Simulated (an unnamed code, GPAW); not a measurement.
# IrS (model structure) sheet: optical absorption, part 3 of 3

A sheet has no bulk dielectric constant, so the results for IrS (model structure) are given per area. The cell was made here by substitution or stacking, whether or not such a phase is known. The cell is first relaxed with the unnamed code.

GPAW 26.7.0; DFT, RPBE, plane-wave PAW (GPAW data sets), scalar-relativistic, RPA, optical limit.

So far. Step 3 (Ground state): There are states at the Fermi level within the smearing, so the occupations stay smeared and the carriers get a Drude term.

## (5) Dielectric function, RPA (continued)

Some rows of df_x.csv (energy; Re and Im without local fields; Re and Im with them):

```text
0.000000, 3891.658101, -0.000000, 3891.199848, -0.000000
0.460735, -35.969208, 11.619917, -36.504629, 11.535624
0.943989, -4.792029, 4.468804, -5.192672, 4.256350
1.451455, 0.751504, 3.515456, 0.386744, 3.326079
1.984998, 2.952147, 4.122805, 2.642297, 3.938180
2.546682, 2.650603, 4.997254, 2.221542, 4.799792
3.138794, 1.698407, 7.105041, 1.067270, 5.956453
3.763875, -2.696685, 4.558641, -1.961669, 4.704490
4.424758, -1.376128, 3.403262, -1.205531, 3.513651
5.124608, -0.811091, 1.952423, -0.900038, 2.002691
5.866977, 0.321225, 2.083894, 0.164657, 2.025072
6.655862, -0.714890, 2.298793, -0.874618, 2.020817
7.495775, -0.320248, 1.415785, -0.398001, 1.225351
8.391833, 0.122135, 1.418695, -0.013232, 1.095405
9.349861, 0.119110, 1.846881, 0.095802, 1.650115
10.376517, -0.635296, 1.876398, -0.528819, 1.659145
11.479449, -1.039146, 1.168074, -0.959357, 1.139808
12.667487, -0.677750, 0.811993, -0.687524, 0.692596
13.950874, -0.657622, 0.840183, -0.594867, 0.657200
15.341572, -0.830816, 0.772700, -0.597832, 0.594511
```

The absorbance of the free sheet, E ∥ x has structure finer than the step of the table below, so its rows give means over 0.5 eV, whole bins alone (the curve runs from 0.305 to 16.4 eV). Peaks (eV: height): 3.55: 11.5, 4.42: 8.99, 6.12: 9.53, 8.03: 6.66, 9.55: 10.6, 10.59: 10.5.

Table of absorbance of the free sheet, E ∥ x by photon energy; means over each step:

photon energy (eV), absorbance of the free sheet, E ∥ x (%) and a bar from the least value:
```
      1.0        2.6 
      1.5        3.3 ###
      2.0        5.1 #########
      2.5        7.2 ################
      3.0        9.7 #########################
      3.5       11.2 ##############################
      4.0        8.1 ###################
      4.5        7.8 ##################
      5.0        6.5 ##############
      5.5        5.5 ##########
      6.0        8.2 ####################
      6.5        8.2 ####################
      7.0        6.2 #############
      7.5        5.6 ##########
      8.0        6.1 ############
      8.5        6.1 ############
      9.0        7.8 ##################
      9.5        9.8 #########################
     10.0        9.7 #########################
     10.5       10.1 ##########################
     11.0        9.3 #######################
     11.5        7.6 #################
     12.0        6.6 ##############
     12.5        5.5 ##########
     13.0        6.1 ############
     13.5        5.8 ###########
     14.0        5.6 ###########
     14.5        5.9 ############
     15.0        5.4 ##########
     15.5        5.4 ##########
     16.0        5.4 ##########
```

The Im polarisability per area has structure finer than the step of the table below, so its rows give means over 0.5 eV, whole bins alone (the curve runs from 0.305 to 16.4 eV). Peaks (eV: height): E ∥ x 3.22: 6.06, 6.12: 2.71, 9.55: 1.96; E ∥ z 1.04: 0.104, 2.82: 0.124, 3.98: 0.0887, 8.39: 0.101, 12.83: 0.243, 14.59: 0.252.

Im polarisability per area against photon energy; means over each step:

```
photon energy (eV)  E ∥ x (Å)  E ∥ z (Å)
               1.0       4.26     0.0769
               1.5       3.60     0.0307
               2.0       4.16     0.0188
               2.5       4.87     0.0708
               3.0       5.66     0.0990
               3.5       5.68     0.0629
               4.0       3.51     0.0726
               4.5       2.97     0.0444
               5.0       2.18     0.0482
               5.5       1.67     0.0415
               6.0       2.33     0.0481
               6.5       2.16     0.0490
               7.0       1.50     0.0538
               7.5       1.24     0.0551
               8.0       1.27     0.0604
               8.5       1.20     0.0950
               9.0       1.47     0.0813
               9.5       1.81     0.0641
              10.0       1.69     0.0791
              10.5       1.69      0.105
              11.0       1.47      0.150
              11.5       1.13      0.151
              12.0      0.932      0.169
              12.5      0.730      0.217
              13.0      0.785      0.231
              13.5      0.713      0.219
              14.0      0.670      0.205
              14.5      0.686      0.238
              15.0      0.596      0.212
              15.5      0.585      0.201
              16.0      0.561      0.185
```

Table of Re polarisability per area by photon energy:

```
photon energy (eV)  E ∥ x (Å)  E ∥ z (Å)
               0.5      -30.2      0.390
               1.0      -4.23      0.372
               1.5      0.835      0.316
               2.0       2.68      0.357
               2.5       2.21      0.387
               3.0       1.56      0.308
               3.5     -0.398      0.310
               4.0      -1.45      0.301
               4.5      -1.49      0.305
               5.0     -0.995      0.308
               5.5     -0.312      0.317
               6.0      0.185      0.316
               6.5     -0.799      0.323
               7.0     -0.806      0.335
               7.5     -0.396      0.331
               8.0     -0.322      0.361
               8.5     0.0330      0.343
               9.0     0.0209      0.332
               9.5    0.00549      0.352
              10.0     -0.578      0.379
              10.5     -0.553      0.406
              11.0     -0.941      0.404
              11.5     -0.958      0.386
              12.0     -0.883      0.419
              12.5     -0.781      0.380
              13.0     -0.628      0.334
              13.5     -0.651      0.319
              14.0     -0.591      0.319
              14.5     -0.637      0.325
              15.0     -0.624      0.281
              15.5     -0.600      0.290
              16.0     -0.632      0.319
```

## (6) Results

- strongest absorbance peak: 3.55 eV
- peak absorbance: 11.5 %

**Reading.** At this level (RPBE, RPA) the IrS sheet is metallic or nearly so and absorbs 6.4 % of green light at normal incidence. In the base run the highest peak of the absorbance, the carriers’ rise at the lowest energies apart, is 11.5 % of normally incident light, at 3.55 eV (E ∥ x, up to 16 eV). The carriers' damping of 0.05 eV is typed, not computed; it shapes the response at the lowest energies. The run has no spin polarisation; magnetic order or correlation, untested here, could change the spectrum. Spin-orbit coupling is left out although heavy atoms are present. The sum runs over mesh points, so small or evenly spaced maxima can still be ripples of the mesh. The curves end at 16 eV, about where the summed bands run out. GPAW gives the polarisability directly, with the Coulomb interaction cut off across the sheet. In this version of GPAW the matrix elements of the optical limit are incomplete, which can lower ε − 1 by up to a tenth where first-row anions or d states rule, and shift it by more in d metals. GPAW's carrier term has the form −ωp²/(ω + i·rate)², which damps like twice the rate and fails at low energy, so the curves leave the lowest energies out.

Measured cost of this study's runs, whether or not they are used above (RPBE, IrS, 4 atoms), all on 1 thread of Arm Neoverse V1, shared host:

| program | run | k-mesh | cutoff | local-field cutoff | wall time |
| --- | --- | --- | --- | --- | --- |
| unnamed code | cell relaxation | 6×6×1 | 420 eV | – | 41 s |

Each time is that of one step. Some steps read the files of earlier runs, which need not all be listed here.

[Machine, clock and banner lines and Python warnings are left out of the logs.]

[Logs are printed without paths, hosts, clocks, repeated set-up lines and the standing remarks that a program may print on its own settings, such as how far it seeks lower states.]

[Hosts, paths, dates, database ids (printed as entryN), source tags and the programs' standing remarks are cut or masked in the printed files.]
